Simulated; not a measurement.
**Quasiparticle gap of BaZrS3 (Pnma)**

Aim: the quasiparticle gap of BaZrS3 (Pnma), starting from PBE.

Main program and level: unnamed code; PBE, then G0W0 on it, plane waves, PAW.

**The experiments to reproduce.**

- Gap 1.82 eV: optical gap from Tauc plot; UV-vis absorption, Tauc plot; film (polycrystalline film from PLD BaZrO3 sulfurized at 1050 C) on sapphire (“Fabrication of BaZrS3 chalcogenide perovskite thin films for optoelectronics”, 2019, arxiv:1910.04978).

- Gap 1.73 eV: direct optical gap from UV-vis absorption; UV-vis diffuse reflectance; powder (sulfurized BaZrO3 powder, absorption tail present) (“Chalcogenide Perovskites- an Emerging Class of Ionic Semiconductors”, 2016, arxiv:1610.04882).

- Gap 1.81 eV: photoluminescence peak energy, width about 200 meV; photoluminescence, 514 nm excitation; 300 K; film (polycrystalline film from PLD BaZrO3 sulfurized at 1050 C) on sapphire (“Fabrication of BaZrS3 chalcogenide perovskite thin films for optoelectronics”, 2019, arxiv:1910.04978).

- Gap 1.9 ± 0.1 eV: direct gap from photoconductivity absorption edge; photoconductivity spectroscopy; film (epitaxial MBE film on LaAlO3, before selenization) (“A Processing Route to Chalcogenide Perovskites Alloys with Tunable Band Gap via Anion Exchange”, 2024, arxiv:2403.09016).

- Gap 1.75 eV: optical gap from absorption onset and PL maximum at 710 nm; optical absorption and photoluminescence; 300 K; film (polycrystalline film about 230 nm thick on quartz, sulfurized from BaZrO3) (“An Environmentally Stable and Lead-Free Chalcogenide Perovskite”, 2019, arxiv:1912.07082).

### Step 1. The starting structure

It takes space group Pnma (No. 62, orthorhombic). The conventional cell has a = 7.054 Å, b = 9.974 Å, c = 7.061 Å, α = 90.00°, β = 90.00°, γ = 90.00°. Ba has 10 S at 3.14 to 3.96 Å nearest. Nearest to Zr lie 6 S at 2.54 to 2.55 Å. Nearest to S lie 2 Zr at 2.54 Å and 4 Ba at 3.14 to 3.96 Å. Nearest to S lie 2 Zr at 2.55 Å and 3 Ba at 3.15 to 3.44 Å. Farther neighbours and most contacts between anions are not listed.

Geometry: measured lattice cell, ions relaxed with PBE; the structure entry is the Materials Project's. The runs that relaxed it are not among those shown. Spin-orbit coupling is left out unless a step names it. The default PAW set here is soft_2. Its files were made with PBE.

### Step 2. The PBE band structure

Levels along a band path and on the mesh show where this functional puts the band edges.

This step: DFT, PBE, plane waves, PAW.

input.yaml

```yaml
crystal:
  lattice:
    - [7.054, 0.0, 0.0]
    - [0.0, 9.9736, 0.0]
    - [0.0, 0.0, 7.061]
  atoms:
    - { symbol: Ba, position: [0.0467139228, 0.25, 0.0083856206] }
    - { symbol: Ba, position: [0.4532860772, 0.75, 0.5083856206] }
    - { symbol: Ba, position: [0.5467139228, 0.25, 0.4916143794] }
    - { symbol: Ba, position: [0.9532860772, 0.75, 0.9916143794] }
    - { symbol: Zr, position: [0.0, 0.0, 0.5] }
    - { symbol: Zr, position: [0.5, 0.0, 0.0] }
    - { symbol: Zr, position: [0.5, 0.5, 0.0] }
    - { symbol: Zr, position: [0.0, 0.5, 0.5] }
    - { symbol: S, position: [0.9940911329, 0.25, 0.5669055681] }
    - { symbol: S, position: [0.5059088671, 0.75, 0.0669055681] }
    - { symbol: S, position: [0.4940911329, 0.25, 0.9330944319] }
    - { symbol: S, position: [0.0059088671, 0.75, 0.4330944319] }
    - { symbol: S, position: [0.2103586645, 0.9652862086, 0.7887166129] }
    - { symbol: S, position: [0.2896413355, 0.0347137914, 0.2887166129] }
    - { symbol: S, position: [0.7103586645, 0.5347137914, 0.7112833871] }
    - { symbol: S, position: [0.7896413355, 0.4652862086, 0.2112833871] }
    - { symbol: S, position: [0.7896413355, 0.0347137914, 0.2112833871] }
    - { symbol: S, position: [0.7103586645, 0.9652862086, 0.7112833871] }
    - { symbol: S, position: [0.2896413355, 0.4652862086, 0.2887166129] }
    - { symbol: S, position: [0.2103586645, 0.5347137914, 0.7887166129] }
kpoints:
  mp_grid: { grid: [4, 2, 4] }
  band_path:
    path:
      - [[0.0, 0.0, 0.0], [0.5, 0.0, 0.0], [0.5, 0.5, 0.0], [0.0, 0.5, 0.0], [0.0, 0.0, 0.0], [0.0, 0.0, 0.5], [0.5, 0.0, 0.5], [0.5, 0.5, 0.5], [0.0, 0.5, 0.5], [0.0, 0.0, 0.5]]
      - [[0.5, 0.0, 0.0], [0.5, 0.0, 0.5]]
      - [[0.0, 0.5, 0.0], [0.0, 0.5, 0.5]]
      - [[0.5, 0.5, 0.0], [0.5, 0.5, 0.5]]
    npoints: 6
hamiltonian:
  xc: pbe
scf:
  occupations: { method: fermi_dirac, width: 0.02 }
  n_extra_bands: 10
output:
  eigenvalues: true
```

Command:

```console
dft run input.yaml --threads 32 --pin off --max-ram 129024MiB --backend cuda --events-out ev --progress --plain --runs-dir out --devices 1 --max-vram 157GiB  # rebuilt from the run's record
```

Numbers of over 12 decimals in the logs are rounded to 6 here.

The program printed:

```text
scf.n_extra_bands = 10 over 80 filled bands (N_el = 160.0): the run solves 90 bands
GPUs: using 1 of 1 available (devices: 1).
Engine: dft, aarch64-unknown-linux-gnu
Pseudopotentials: kind: paw
Pseudopotential: Ba, paw, valence charge 10, recommended cutoff 420 eV (normal), Ba.paw
Pseudopotential: Zr, paw, valence charge 12, recommended cutoff 420 eV (normal), Zr.paw
Pseudopotential: S, paw, valence charge 6, recommended cutoff 420 eV (normal), S.paw
Functional definition: PBE
  parameter kappa = 0.804
  parameter beta = 0.066725
  exchange = pbe_x(kappa = kappa, mu = beta*pi^2/3)
  correlation = pbe_c(beta = beta)
device memory: the entry about to start is reckoned to put 21.1 GiB on a device that reports 182.5 GiB free (of which the cap on the GPU budget leaves the run 157.0 GiB)
GPU FFT provider: cuFFT
GPU libraries: cuBLAS 13.8.1, cuFFT 12.4.0, cuSOLVER 12.3.2
GPU matrix products: emulated (plane waves: as basis.precision tells), large ones in fixed point in workspaces of 1.00 GiB
Crystal: 20 atoms, lattice volume = 496.768 Å³
Basis set: ecut = 420 eV, 9753 PW (Γ)
Bands: 90, of which v1, the nominal top of the filled ones, is band 80 counted from 1 (79 counted from 0)
Symmetry: 8 space group operations
Space group: Pnma (ITA 62), of the structure as read, at distance tolerance 7.9e-5 Å
k-points: 18 of 32
Non-local potential: Ba, projectors of the file, l = 0: 3, l = 1: 2, l = 2: 2, l = 3: 2
Non-local potential: Zr, projectors of the file, l = 0: 3, l = 1: 2, l = 2: 2, l = 3: 2
Non-local potential: S, projectors of the file, l = 0: 2, l = 1: 2, l = 2: 2
PAW form: soft (Blöchl's): semilocal exchange-correlation on the pseudo side does not see the compensation charge
PAW one-centre angular grid: Ba, 194 points (default); XC on 64 Gauss nodes
PAW one-centre angular grid: Zr, 590 points (default); XC on 64 Gauss nodes
PAW one-centre angular grid: S, 110 points (default); XC on 64 Gauss nodes
Initial density: superposition of atomic densities (neutral atoms: chi_scale 0, normalization atom), corrected by the library's trained network
Initial wavefunctions: pseudopotential atomic-orbital guess
GPU buffer pool allocated for 165888 grid points (all kernels)
GPU transforms: local potential and band sums: pruned to the plane-wave sphere, on 48×72×48
Functional: x = pbe(κ = 0.804, μ = 0.219515), c = pbe(β = 0.066725)
SCF iter   1: F=—  HF=-51395.377169 eV  |F-HF|=—  |Δ(HF+E_count)|=         —  Δρ=1.41e-3  dr2=1.38e-2  ethr=1.77e-3  ⟨swp⟩=8.1  Hψ=7597  notcnv=0
preconditioner: auto → Resta (q_TF=auto, 2.259 Å⁻¹)  ε∞=6.1  [insulator: Δε(μ)=0.977 eV  Ē_g=8.107 eV  σ=0.020 eV  W_gap=1.00  n_scr=98 (ndim 8)  ℏωp=18.3 eV  f_vac=0.000  D(μ)=0.00/eV (n_scr^D=0)  ε∞_Penn≈6.1]
SCF iter   2: F=—  HF=-51395.377194 eV  |F-HF|=—  |Δ(HF+E_count)|=   2.56e-5  Δρ=6.49e-4  dr2=1.14e-3  ethr=8.65e-6  ⟨swp⟩=2.5  Hψ=3501  notcnv=0  defer=66
SCF iter   3: F=—  HF=-51395.378161 eV  |F-HF|=—  |Δ(HF+E_count)|=   9.67e-4  Δρ=2.89e-4  dr2=2.51e-4  ethr=7.14e-7  ⟨swp⟩=2.7  Hψ=3114  notcnv=0  defer=66
SCF iter   4: F=—  HF=-51395.378638 eV  |F-HF|=—  |Δ(HF+E_count)|=   4.77e-4  Δρ=3.72e-5  dr2=8.49e-6  ethr=1.57e-7  ⟨swp⟩=2.0  Hψ=2633  notcnv=0  defer=66
SCF iter   5: F=—  HF=-51395.378896 eV  |F-HF|=—  |Δ(HF+E_count)|=   2.57e-4  Δρ=1.13e-5  dr2=8.88e-7  ethr=5.31e-9  ⟨swp⟩=2.0  Hψ=2670  notcnv=0  defer=66
SCF iter   6: F=-51395.378896 eV  HF=-51395.378896 eV  |F-HF|=2.38e-8  |Δ(HF+E_count)|=   5.79e-7  Δρ=3.00e-6  dr2=7.51e-8  ethr=6.25e-11  ⟨swp⟩=8.0  Hψ=6189  notcnv=0
SCF 1 converged in 6 iterations: F = -51395.378896 eV  dr2 = 7.51e-8
  greatest PAW one-centre occupation: 0.995 electrons in one spin orbital (limit 2), on the Zr atom at site 7 (counted from 0), in its partial waves of l = 0
concurrent solve slots: 26 of 32 are kept, ahead of what memory takes: no pass of the eigensolver takes more rounds on 26
device memory: the entry about to start is reckoned to put 17.9 GiB on a device that reports 182.5 GiB free (of which the cap on the GPU budget leaves the run 157.0 GiB)
NSCF: frozen V_eff on 76 k-points
SCF converged after 6 iterations
Free energy (F): -51395.378896 eV
Harris-Foulkes:  -51395.378896 eV  (|F-HF|=2.38e-8)
Internal energy: -51395.378896 eV  (E = F + TS)
E sigma→0 (E₀):  -51395.378896 eV
Fermi energy:    7.962851 eV
--- Per-component energies (eV) ---
  E_band       = -744.469796
  E_kinetic    = 3297.916623
  E_local      = -6052.303447  (includes V_loc(G=0)·N_el)
  E_nonlocal   = 877.235593
  E_hartree    = 2011.890609
  E_xc         = -2497.221019
  E_vxc        = -2372.033832  (∫ρ·V_xc dr)
  E_paw        = -39919.502876  (= ΣΔE_a)
  E_vpaw       = -519.074371  (= ΣTr[D̂ρ^β])
  E_aug_tail   = 0.000109  (compensation charges beyond the density's cutoff)
  E_ewald      = -9113.394489
  E_smearing   = -0.000000  (= −TS)
  E_closure    = -0.000000  (closes the sum)
  Σ components = -51395.378896   (vs F -51395.378896, Δ=0.00e0)
--- Band table (eV; the first three rows and the last of 18) ---
[... rows of the band table ...]
```

It took 2.2 s on 1 × NVIDIA GB200 with 32 threads of Arm Neoverse V2, shared host; peak memory 1.2 GiB.

The column dr2 measures how far the density is from self-consistency, as an energy; F and HF (Harris–Foulkes) agree once it is small.

Numbers from this step:

```yaml
filled_bands: 80
gap: 1.008 eV
valence_top_at: Γ
conduction_bottom_at: Γ
least_direct_gap: 1.008 eV
```

Over mesh and path the gap is 1.008 eV, direct, at k = Γ.

Electronic bands along the path, in eV, zero at the top of the highest nominally filled band:

```csv
point,band 77,band 78,band 79,band 80,band 81,band 82,band 83,band 84
Γ,-0.23,-0.13,-0.06,0.00,1.01,1.06,1.14,1.26
halfway,-0.41,-0.24,-0.21,-0.18,1.40,1.44,1.70,1.76
X,-0.60,-0.60,-0.30,-0.30,2.00,2.00,2.16,2.16
halfway,-0.56,-0.56,-0.32,-0.32,2.08,2.08,2.23,2.23
S,-0.40,-0.40,-0.40,-0.40,2.37,2.37,2.37,2.37
halfway,-0.40,-0.40,-0.30,-0.30,1.72,1.72,2.14,2.14
Y,-0.27,-0.27,-0.24,-0.24,1.16,1.16,2.02,2.02
halfway,-0.30,-0.25,-0.24,-0.10,1.15,1.15,1.36,1.49
Γ,-0.23,-0.13,-0.06,0.00,1.01,1.06,1.14,1.26
halfway,-0.34,-0.25,-0.20,-0.19,1.39,1.42,1.58,1.72
Z,-0.51,-0.51,-0.31,-0.31,2.06,2.06,2.13,2.13
halfway,-0.60,-0.60,-0.17,-0.17,1.45,1.45,2.51,2.51
U,-0.40,-0.40,-0.11,-0.11,1.11,1.11,2.43,2.43
halfway,-0.65,-0.65,-0.15,-0.15,1.47,1.47,2.51,2.51
R,-0.41,-0.41,-0.41,-0.41,2.14,2.14,2.14,2.14
halfway,-0.47,-0.47,-0.32,-0.32,2.17,2.17,2.22,2.22
T,-0.39,-0.39,-0.30,-0.30,2.33,2.33,2.35,2.35
halfway,-0.48,-0.48,-0.30,-0.30,2.15,2.15,2.17,2.17
Z,-0.51,-0.51,-0.31,-0.31,2.06,2.06,2.13,2.13
jump to X,-0.60,-0.60,-0.30,-0.30,2.00,2.00,2.16,2.16
halfway,-0.63,-0.63,-0.21,-0.21,1.44,1.44,2.50,2.50
U,-0.40,-0.40,-0.11,-0.11,1.11,1.11,2.43,2.43
jump to Y,-0.27,-0.27,-0.24,-0.24,1.16,1.16,2.02,2.02
halfway,-0.35,-0.35,-0.25,-0.25,1.64,1.64,2.11,2.11
T,-0.39,-0.39,-0.30,-0.30,2.33,2.33,2.35,2.35
jump to S,-0.40,-0.40,-0.40,-0.40,2.37,2.37,2.37,2.37
```

The electronic bands as a text plot (rows in eV):

```
    2.4 |        +               +++++++           ++++
    2.3 |    +  ++++            +          ++++   +        +++
    2.1 |    ++++ + +          +        +++++  +++       ++   +++
    2.0 |   + ++   + ++       ++                 +     ++
    1.9 |    +         +      + +                 +       +
    1.7 |  +++      +   +    +   +     +                 +
    1.6 | + +           +    ++                    +
    1.4 | ++         +      ++    +                 +   +
    1.3 |++           +  ++++      +  +                +
    1.1 |+             ++++++       ++               ++
    1.0 |                 ++
    0.8 |
    0.7 |
    0.6 |
    0.4 |
    0.3 |
    0.1 |
    0.0 |*               ***
   -0.2 |****          ********   ******            *** *
   -0.3 |** **********************       ***********   *****
   -0.5 | ****  ******        ****  *** **********   ************
   -0.6 |  **********          ** **  *     *   *****       *
   -0.8 |                        *     *   *       *         **
   -0.9 |                               ***                    **
         Γ    X  S     Y  Γ    Z     U  R    T  Z|X  U|Y  T|S   R
```

### Step 3. G0W0 on the 2×2×2 mesh

G0W0 replaces the xc potential by a self-energy built once from the orbitals of the start. Levels are corrected in the window of bands that the input names, at points of the mesh.

This step: G0W0 on PBE, plane waves, PAW.

input.yaml: that of step 2 with these lines changed.

```diff
@@ -27,10 +27,3 @@
 kpoints:
-  mp_grid: { grid: [4, 2, 4] }
-  band_path:
-    path:
-      - [[0.0, 0.0, 0.0], [0.5, 0.0, 0.0], [0.5, 0.5, 0.0], [0.0, 0.5, 0.0], [0.0, 0.0, 0.0], [0.0, 0.0, 0.5], [0.5, 0.0, 0.5], [0.5, 0.5, 0.5], [0.0, 0.5, 0.5], [0.0, 0.0, 0.5]]
-      - [[0.5, 0.0, 0.0], [0.5, 0.0, 0.5]]
-      - [[0.0, 0.5, 0.0], [0.0, 0.5, 0.5]]
-      - [[0.5, 0.5, 0.0], [0.5, 0.5, 0.5]]
-    npoints: 6
+  mp_grid: { grid: [2, 2, 2] }
 hamiltonian:
@@ -38,5 +31,8 @@
 scf:
-  occupations: { method: fermi_dirac, width: 0.02 }
-  n_extra_bands: 10
-output:
-  eigenvalues: true
+  occupations: { method: fixed }
+gw:
+  n_empty_bands: 1482
+  ecut_chi: 120.0
+  qp_bands: [v2, c2]
+  qp_kpoints: band_edges
+  screening: { model: contour_deformation }
```

The program printed:

```text
GPUs: using 1 of 1 available (devices: 1).
[...]
GPU FFT provider: cuFFT
GPU libraries: cuBLAS 13.8.1, cuFFT 12.4.0, cuSOLVER 12.3.2
[...]
Crystal: 20 atoms, lattice volume = 496.768 Å³
Basis set: ecut = 420 eV, 9753 PW (Γ)
Bands: 100, of which v1, the nominal top of the filled ones, is band 80 counted from 1 (79 counted from 0)
Symmetry: 8 space group operations
[...]
k-points: 8
[...]
GPU buffer pool allocated for 165888 grid points (all kernels)
[...]
SCF iter   1: F=—  HF=-51395.112713 eV  |F-HF|=—  |Δ(HF+E_count)|=         —  Δρ=1.26e-3  dr2=4.10e-3  ethr=1.77e-3  ⟨swp⟩=4.9  Hψ=2934  notcnv=0  defer=124
[...]
SCF iter   6: F=-51395.116155 eV  HF=-51395.116155 eV  |F-HF|=8.29e-8  |Δ(HF+E_count)|=   8.86e-7  Δρ=3.84e-6  dr2=9.04e-8  ethr=6.25e-11  ⟨swp⟩=13.5  Hψ=4285  notcnv=0
SCF 1 converged in 6 iterations: F = -51395.116155 eV  dr2 = 9.04e-8
[...]
NSCF: frozen V_eff on 8 k-points
the band table was solved once the SCF had ended and its energy, with any forces and stress, was formed, with the checks that follow a solve (3108 applications of the Hamiltonian). They found nothing against the state; the energy, forces and stress were not computed again (output.eigenvalues in the input reference)
[...]
G₀W₀ screening: q 1/8
[... further progress lines ...]
SCF converged after 6 iterations
Free energy (F): -51395.116155 eV
[...]
Internal energy: -51395.116155 eV  (E = F + TS)
E sigma→0 (E₀):  -51395.116155 eV
Fermi energy:    7.472871 eV
[...]
--- Band table (eV; the first three rows and the last of 8) ---
[... rows of the band table ...]
--- G₀W₀: contour deformation, 7 samples at zero and on the imaginary axis and 1 off it, 8 q-points, 1482 empty bands' worth ---
  eigenvalues of the whole cell's RPA ε∞ on this k-mesh (on a slab, of 1 + 4πα/V) = 11.5736, 12.6524, 14.7159; static W/v taken at q = 0 is 0.075294
  bands read: the sum over 1562 bands ends inside a degenerate multiplet in 2 slots, whose members it reads at an even weight; the widest, k=6: bands 1561 to 1564 (counted from 1) at 2/4 each
  gw.qp_kpoints: band_edges: 8 of 8 stored k-points solved, in 1 pass; an edge of the gap read off the rows below is read off those points alone
    ik  band        ε_KS         Σx   Σc(E_QP)       V_xc       Z   E_QP_lin       E_QP  E_QP is
     0    79      7.4117   -18.1632     2.0054   -15.7082  0.7249     6.9551     6.9622  root
     0    80      7.4729   -18.2916     2.0905   -15.7441  0.7230     7.0084     7.0160  root
     0    81      8.4470    -9.5662    -4.4357   -14.3638  0.7420     8.8129     8.8089  root
     0    82      8.5037   -10.0372    -4.3028   -14.6801  0.7372     8.8474     8.8438  root
     1    79      7.1696   -17.6055     2.2145   -14.9277  0.7127     6.6975     6.7063  root
     1    80      7.1696   -17.6055     2.2145   -14.9277  0.7127     6.6975     6.7063  root
     1    81      9.5095   -10.4590    -4.6525   -15.4776  0.7230     9.8809     9.8756  root
     1    82      9.5095   -10.4590    -4.6525   -15.4776  0.7230     9.8809     9.8756  root
     2    79      7.2304   -18.1090     2.1514   -15.4956  0.7191     6.7599     6.7685  root
     2    80      7.2304   -18.1090     2.1514   -15.4956  0.7191     6.7599     6.7685  root
     2    81      8.6042    -9.6049    -4.6994   -14.6935  0.7346     8.9986     8.9934  root
     2    82      8.6042    -9.6049    -4.6994   -14.6935  0.7346     8.9986     8.9934  root
     3    79      7.1701   -17.5665     2.1789   -14.9291  0.7140     6.7031     6.7115  root
     3    80      7.1701   -17.5665     2.1789   -14.9291  0.7140     6.7031     6.7115  root
     3    81      9.7748    -9.5278    -4.8705   -14.7581  0.7244    10.1397    10.1346  root
     3    82      9.7748    -9.5278    -4.8705   -14.7581  0.7244    10.1397    10.1346  root
     4    79      7.1779   -17.6639     2.2271   -14.9743  0.7130     6.7068     6.7154  root
     4    80      7.1779   -17.6639     2.2271   -14.9743  0.7130     6.7068     6.7154  root
     4    81      9.4483   -10.4393    -4.5454   -15.3377  0.7250     9.8055     9.8012  root
     4    82      9.4483   -10.4393    -4.5454   -15.3377  0.7250     9.8055     9.8012  root
     5    79      7.3530   -17.6073     2.1687   -14.9928  0.7147     6.8998     6.9074  root
     5    80      7.3530   -17.6073     2.1687   -14.9928  0.7147     6.8998     6.9074  root
     5    81      8.5464    -9.7936    -4.5400   -14.7180  0.7385     8.9353     8.9306  root
     5    82      8.5464    -9.7936    -4.5400   -14.7180  0.7385     8.9353     8.9306  root
     6    79      7.0691   -17.5668     2.2670   -14.8328  0.7111     6.5929     6.6020  root
     6    80      7.0691   -17.5668     2.2670   -14.8328  0.7111     6.5929     6.6020  root
     6    81      9.8149    -9.8498    -4.9702   -15.2015  0.7206    10.2024    10.1964  root
     6    82      9.8149    -9.8498    -4.9702   -15.2015  0.7206    10.2024    10.1964  root
     7    79      7.0596   -17.4520     2.2352   -14.7556  0.7114     6.5896     6.5984  root
     7    80      7.0596   -17.4520     2.2352   -14.7556  0.7114     6.5896     6.5984  root
     7    81      9.5789   -10.6114    -4.6955   -15.6799  0.7222     9.9584     9.9520  root
     7    82      9.5789   -10.6114    -4.6955   -15.6799  0.7222     9.9584     9.9520  root
```

Wall time 24 s (1 × NVIDIA GB200 with 32 threads); peak memory 6.7 GiB; 86 s of CPU time.

This step gave:

```
bands summed                                    : 1562
RPA ε∞ on this mesh (eigenvalues)               : 11.57, 12.65, 14.72
plane waves in the screening matrix             : 1465
q-points in the mesh                            : 8
G0W0 gap over the corrected points              : 1.793 eV
k of the valence top                            : 0, 0, 0
k of the conduction bottom                      : 0, 0, 0
starting gap on the mesh                        : 0.9741 eV
Z at the valence top                            : 0.7230
Z at the conduction bottom                      : 0.7420
least direct G0W0 gap over the corrected points : 1.793 eV
```

Over all 8 irreducible mesh points the G0W0 gap is 1.793 eV, direct, at k = Γ. The PBE gap of this run on the mesh is 0.974 eV. The two states that bound the G0W0 gap lie that far apart at the start, so the correction of the gap is 1.793 − 0.974 = +0.819 eV. The start of this run differs from the step before in mesh (4×2×4 and 2×2×2).

Labels follow the order of the start: v1 is the top filled band, c1 the lowest empty one; levels that stay degenerate share a row, the window can cut a multiplet, doubted levels are not marked in this list, bands outside the window were not corrected, and the list may be a part of the corrected levels. Levels before and after the correction, in eV, zero at the valence-band top of each column:

```csv
,conduction bottom,valence top
Kohn-Sham,0.97,0.00
G0W0,1.79,0.00
```

```csv
,level,occupation,energy (eV)
Kohn-Sham,Γ v2,2,-0.061
Kohn-Sham,Γ v1,2,0.000
Kohn-Sham,Γ c1,0,0.974
Kohn-Sham,Γ c2,0,1.031
G0W0,Γ v2,2,-0.054
G0W0,Γ v1,2,0.000
G0W0,Γ c1,0,1.793
G0W0,Γ c2,0,1.828
```

The parts of the quasiparticle energy for the two states that bound the G0W0 gap, in eV on the run's own scale (QP = start + Σx + Σc − Vxc, with Σc at the quasiparticle energy):

```csv
edge,k,band,start,Σx,Σc,Vxc,Z,QP
valence top,Γ,80,7.473,−18.292,2.091,−15.744,0.723,7.016
conduction bottom,Γ,81,8.447,−9.566,−4.436,−14.364,0.742,8.809
```

(Continued in part 2 of 2.)

[Paths, hosts, dates, memory and timing lines, banners, echoed tables and standing remarks are left out of the program output.]

[Logs are printed without paths, hosts, clocks, repeated set-up lines and the standing remarks that a program may print on its own settings, such as how far it seeks lower states.]

[Runs of the session that timed out or met a known fault of the program may be left out.]

[Cells called generated may have been cut or substituted from an entry of the Crystallography Open Database or the Materials Project.]

[Hosts, paths, dates, database ids (printed as entryN), source tags and the programs' standing remarks are cut or masked in the printed files.]

[Where an RPA ε∞ is given, it is that of the G0W0 mesh and is not shown converged in it. Names of k-points follow the symmetry that the program found, which can be lower than the space group named. Band edges on a path are those of the sampled points; other points can move an edge, and change direct to indirect where valleys lie close.]

[Hybrid gaps are those of their k-mesh and are not shown converged in it.]
